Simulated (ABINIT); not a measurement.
# A GW chain in ABINIT: CaO (P6_3/mmc), part 2 of 2

Wanted: ground state, empty states, screening and self-energy for CaO (P6_3/mmc).

ABINIT 10.8.3; LDA and many-body steps on it, plane waves. Known limits of the many-body steps: not at the basis limit; coarse k mesh.

So far. Step 2 (Ground state): The gap is direct, at Γ. Step 3 (Empty states on the mesh, 3×3×2 mesh, 63 bands): On this mesh the gap is 3.023 eV.

## (4) Screening, 3×3×2 mesh, 59 bands, screening to 106.1 eV

The RPA dielectric matrix is built and inverted for each q.

This step: RPA screening on LDA, plane waves, norm-conserving pseudopotentials.

The input, run.abi:

```
acell 3*1.0 Angstrom
rprim 
  3.991975824494 -0.000000000024 0.000000000000
  -1.995987912227 3.457152475317 0.000000000000
  0.000000000000 0.000000000000 4.784840010000
ntypat 2
znucl 20 8
natom 4
typat 1 1 2 2
xred 
  0.333333333333 0.666666666667 0.750000000000
  0.666666666667 0.333333333333 0.250000000000
  0.333333333333 0.666666666667 0.250000000000
  0.666666666667 0.333333333333 0.750000000000
pp_dirpath "pseudos"
pseudos "Ca.upf, O.upf"
ecut 36
ngkpt 3 3 2
nshiftk 1
shiftk 0 0 0
kptopt 1
chksymbreak 0
istwfk *1
occopt 1
irdwfk 1
optdriver 3
nband 59
ecuteps 3.9
inclvkb 2
awtr 1
symchi 1
indata_prefix "in"
outdata_prefix "out"
tmpdata_prefix "tmp"
```

Launch:

```console
OMP_NUM_THREADS=1 mpirun -n 8 abinit run.abi > log
```

Numbers of over 12 decimals in the logs are rounded to 6 here.

Output:

```text
.Version 10.8.3 of ABINIT. v10.8.2 released Aug 2026.

 Symmetries : space group P6_3/m m c (#194); Bravais hP (primitive hexag.)
[... echo of the input left out ...]
== DATASET  1 ==================================================================
-   mpi_nproc: 8, omp_nthreads: 1 (-1 if OMP is not activated)

--- !DatasetInfo
iteration_state: {dtset: 1, }
dimensions: {natom: 4, nkpt: 6, mband: 59, nsppol: 1, nspinor: 1, nspden: 1, mpw: 4632, }
cutoff_energies: {ecut:  36.0, pawecutdg:  -1.0, }
electrons: {nelect:   3.20000000E+01, charge:   0.00000000E+00, occopt:   1.00000000E+00, tsmear:   1.00000000E-02, }

 SCREENING: Calculation of the susceptibility and dielectric matrices

 Based on a program developped by R.W. Godby, V. Olevano, G. Onida, and L. Reining.
 Incorporated in ABINIT by V. Olevano, G.-M. Rignanese, and M. Torrent.
.Using double precision arithmetic ; gwpc =  8

[... cell and pseudopotentials left out ...]
--------------------------------------------------------------------------------

 ==== K-mesh for the wavefunctions ====
 Number of points in the irreducible wedge :     6
[... list of points left out ...]
 Together with 24 symmetry operations and time-reversal symmetry
 yields    18 points in the full Brillouin Zone.

 ==== Q-mesh for the screening function ====
 Number of points in the irreducible wedge :     6
[... list of points left out ...]
 Together with 24 symmetry operations and time-reversal symmetry
 yields    18 points in the full Brillouin Zone.

 setmesh: FFT mesh size selected  =    24x   24x   36
          total number of points  =        20736

 vcoul_init : cutoff-mode = AUXILIARY_FUNCTION
 q-points for optical limit:   1
     1)      0.000010    0.000020    0.000030

- screening: taking advantage of time-reversal symmetry
- Maximum band index for partially occupied states nbvw = 16
- Remaining bands to be divided among processors   nbcw = 43
- Number of bands treated by each node ~5

 Number of electrons calculated from density =   32.0000; Expected =   32.0000
 average of density, n =  0.071809
 r_s =    1.4925
 omega_plasma =   25.8491 [eV]

 calculating chi0 at frequencies [eV] :
  1    0.000000E+00    0.000000E+00
  2    0.000000E+00    2.584910E+01

--------------------------------------------------------------------------------
  q-point number  1        q = ( 0.000000, 0.000000, 0.000000) [r.l.u.]
--------------------------------------------------------------------------------
[... chi0 elements left out ...]
 For q-point:  0.000010 0.000020 0.000030
  dielectric constant =   3.4557
  dielectric constant without local fields =   3.8338

  Average fulfillment of the sum rule on Im[epsilon] for q-point    1 :     42.64  [%]
[... wings left out ...]
  q-point number  2        q = ( 0.333333, 0.000000, 0.000000) [r.l.u.]
--------------------------------------------------------------------------------
[... chi0 elements left out ...]
  Average fulfillment of the sum rule on Im[epsilon] for q-point    2 :     53.44  [%]

 [... 4 further q-points ...]
```

Elapsed: 5.7 s, on 8 MPI ranks of Arm Neoverse V1, shared host; peak memory 1.1 GiB; 45 s of CPU time.

Numbers from this step:

```
ε∞ with local fields, on this mesh, along the program's q direction : 3.456
the same without local fields                                       : 3.834
plasma frequency                                                    : 25.85 eV
plane waves in the screening matrix                                 : 159
```

Local fields lower ε∞ by 10 %. On a Γ-centred mesh this coarse the value itself is usually too large, while a short band sum pulls it down.

## (5) Self-energy, 3×3×2 mesh, 59 bands, screening to 106.1 eV

The self-energy is evaluated for the states that the input lists, and the levels follow from it, in one-shot runs by the linearised quasiparticle equation.

This step: G0W0 on LDA, plane waves, norm-conserving pseudopotentials.

run.abi, as its differences from that of step 4:

```diff
@@ -25,8 +25,15 @@
 irdwfk 1
-optdriver 3
+optdriver 4
 nband 59
+gwcalctyp 0
+ecutsigx 36
+symsigma 1
+nkptgw 1
+kptgw 
+  0.0000000000 0.0000000000 0.0000000000
+bdgw 
+  15 19
 ecuteps 3.9
-inclvkb 2
-awtr 1
-symchi 1
+irdscr 1
+ppmodel 1
 indata_prefix "in"
```

Output:

```text
.Version 10.8.3 of ABINIT. v10.8.2 released Aug 2026.

 Symmetries : space group P6_3/m m c (#194); Bravais hP (primitive hexag.)
[... echo of the input left out ...]
== DATASET  1 ==================================================================
-   mpi_nproc: 8, omp_nthreads: 1 (-1 if OMP is not activated)

--- !DatasetInfo
iteration_state: {dtset: 1, }
dimensions: {natom: 4, nkpt: 6, mband: 59, nsppol: 1, nspinor: 1, nspden: 1, mpw: 4632, }
cutoff_energies: {ecut:  36.0, pawecutdg:  -1.0, }
electrons: {nelect:   3.20000000E+01, charge:   0.00000000E+00, occopt:   1.00000000E+00, tsmear:   1.00000000E-02, }

 SIGMA: Calculation of the GW corrections

 Based on a program developped by R.W. Godby, V. Olevano, G. Onida, and L. Reining.
 Incorporated in ABINIT by V. Olevano, G.-M. Rignanese, and M. Torrent.
.Using double precision arithmetic ; gwpc =  8

[... cell and pseudopotentials left out ...]
--------------------------------------------------------------------------------

 ==== K-mesh for the wavefunctions ====
 Number of points in the irreducible wedge :     6
[... list of points left out ...]
 Together with 24 symmetry operations and time-reversal symmetry
 yields    18 points in the full Brillouin Zone.

 ==== Q-mesh for screening function ====
 Number of points in the irreducible wedge :     6
[... list of points left out ...]
 Together with 24 symmetry operations and time-reversal symmetry
 yields    18 points in the full Brillouin Zone.

 vcoul_init : cutoff-mode = AUXILIARY_FUNCTION
 q-points for optical limit:   1
     1)      0.000010    0.000020    0.000030
 setmesh: FFT mesh size selected  =    36x   36x   50
          total number of points  =        64800

 Number of electrons calculated from density =   32.0000; Expected =   32.0000
 average of density, n =  0.071809
 r_s =    1.4925
 omega_plasma =   25.8491 [eV]

 === KS Band Gaps ===
  >>>> For spin  1
   Minimum direct gap =   3.0226 [eV], located at k-point      :   0.0000  0.0000  0.0000
   Fundamental gap    =   3.0226 [eV], Top of valence bands at :   0.0000  0.0000  0.0000
                                       Bottom of conduction at :   0.0000  0.0000  0.0000
 SIGMA fundamental parameters:
 PLASMON POLE MODEL  1
 number of plane-waves for SigmaX                 4603
 number of plane-waves for SigmaC and W            159
 number of plane-waves for wavefunctions          4603
 number of bands                                    59
 number of independent spin polarizations            1
 number of spinorial components                      1
 number of k-points in IBZ                           6
 number of q-points in IBZ                           6
 number of symmetry operations                      24
 number of k-points in BZ                           18
 number of q-points in BZ                           18
 number of frequencies for dSigma/dE                 9
 frequency step for dSigma/dE [eV]                0.25
 number of omega for Sigma on real axis              0
 max omega for Sigma on real axis  [eV]           0.00
 zcut for avoiding poles [eV]                     0.10

 EPSILON^-1 parameters (SCR file):
 dimension of the eps^-1 matrix on file            159
 dimension of the eps^-1 matrix used               159
 number of plane-waves for wavefunctions          4603
 number of bands                                    59
 number of q-points in IBZ                           6
 number of frequencies                               2
 number of real frequencies                          1
 number of imag frequencies                          1

 matrix elements of self-energy operator (all in [eV])

 Perturbative Calculation

--- !SelfEnergy_ee
iteration_state: {dtset: 1, }
kpoint     : [   0.000,    0.000,    0.000, ]
spin       : 1
KS_gap     :    3.023
QP_gap     :    4.540
Delta_QP_KS:    1.517
data: !SigmaeeData |
     Band     E0 <VxcDFT>   SigX SigC(E0)      Z dSigC/dE  Sig(E)    E-E0       E
       15   2.107 -17.717 -23.268   4.571   0.782  -0.279 -18.484  -0.767   1.340
       16   3.209 -19.263 -24.613   4.752   0.782  -0.278 -19.731  -0.468   2.741
       17   6.231  -8.815  -4.465  -3.119   0.853  -0.172  -7.765   1.050   7.281
       18   9.232 -13.968  -6.857  -3.710   0.839  -0.193 -11.117   2.852  12.084
       19   9.232 -13.968  -6.857  -3.710   0.839  -0.193 -11.117   2.852  12.084

== END DATASET(S) ==============================================================
================================================================================

 -outvars: echo values of variables after computation  --------
           etotal      0.0000000000E+00
            nband          59
             nkpt           6
          spgroup         194
 [... the other variables as echoed above ...]

 Calculation completed.
```

Elapsed: 2.7 s, on 8 MPI ranks; peak memory 0.14 GiB; 21 s of CPU time.

Numbers from this step:

| Property | Result |
| --- | --- |
| G0W0 gap on the points computed | 4.540 eV |
| starting gap on the mesh | 3.023 eV |
| k of the valence top | 0, 0, 0 |
| k of the conduction bottom | 0, 0, 0 |
| Z at the valence top | 0.782 |
| Z at the conduction bottom | 0.853 |
| least direct G0W0 gap on the computed points | 4.540 eV |

The gap on the mesh goes from 3.02 eV to 4.54 eV, a correction of +1.52 eV.

Limits: finite bands, cutoff and mesh; coarse k mesh. v1 is the top filled band, c1 the lowest empty one. Levels before and after the correction, in eV, zero at the valence-band top of each column:

|  | conduction bottom | valence top |
| --- | --- | --- |
| Kohn-Sham | 3.02 | 0.00 |
| G0W0 | 4.54 | 0.00 |

|  | level | energy (eV) |
| --- | --- | --- |
| Kohn-Sham | Γ v2 | -1.102 |
| Kohn-Sham | Γ v1 | 0.000 |
| Kohn-Sham | Γ c1 | 3.023 |
| Kohn-Sham | Γ c2-c3 | 6.024 |
| G0W0 | Γ v2 | -1.401 |
| G0W0 | Γ v1 | 0.000 |
| G0W0 | Γ c1 | 4.540 |
| G0W0 | Γ c2-c3 | 9.343 |

## (6) Where the time went

Times are wall times on 8 MPI ranks of Arm Neoverse V1, shared host, good to a factor of about two.

| step | time | share | memory (GiB) |
| --- | --- | --- | --- |
| ground state | 17 s | 49 % | 0.73 |
| empty states on the mesh | 9.1 s | 27 % | 0.61 |
| screening | 5.7 s | 17 % | 1.1 |
| self-energy | 2.7 s | 8 % | 0.14 |

## (7) Results

```
LDA gap              : 3.02 eV, direct
G0W0 gap on the mesh : 4.54 eV
GW settings          : 3×3×2 mesh, 59 bands, screening to 106.1 eV, Godby-Needs plasmon pole
known limits         : not at the basis limit; coarse k mesh
```

**Reading.** G0W0 moves the gap on the mesh from 3.02 eV to 4.54 eV (+1.52 eV), with Z of 0.78 and 0.85 at the edges. Local fields lower the RPA ε∞ on this mesh from 3.83 to 3.46; a Γ-centred mesh this coarse tends to raise both, most where the direct gap is narrow, while a short band sum lowers them. Only 1 of the mesh's irreducible points was corrected, so a valley elsewhere could overtake. The dearest step here is «ground state». Bands and cutoff are finite, so the gap is not at the basis limit. The miss can reach some tenths of an eV and take either sign; the mesh is an error of its own. In the G0W0 run levels were corrected at 1 k point alone, so a gap called «on the mesh» is the least over those, and an edge elsewhere would be missed. The 3×3×2 mesh is coarse for this cell, which bears on the long-range parts of exchange and screening.

[Paths, hosts, dates, memory and timing lines, banners, echoed tables and standing remarks are left out of the program output.]

[Logs are printed without paths, hosts, clocks, repeated set-up lines and the standing remarks that a program may print on its own settings, such as how far it seeks lower states.]

[Runs of the session that timed out or met a known fault of the program may be left out.]

[Hosts, paths, dates, database ids (printed as entryN), source tags and the programs' standing remarks are cut or masked in the printed files.]

[G0W0 gaps are taken among the corrected bands and points alone; a level outside them can change the order at an edge.]

[Where the unnamed code stands beside ABINIT at settings called matched, ABINIT's density can come from a denser mesh and the files from another edition; pairs whose starting gaps differed by over 0.03 eV were left out, so agreement reads better than it is.]
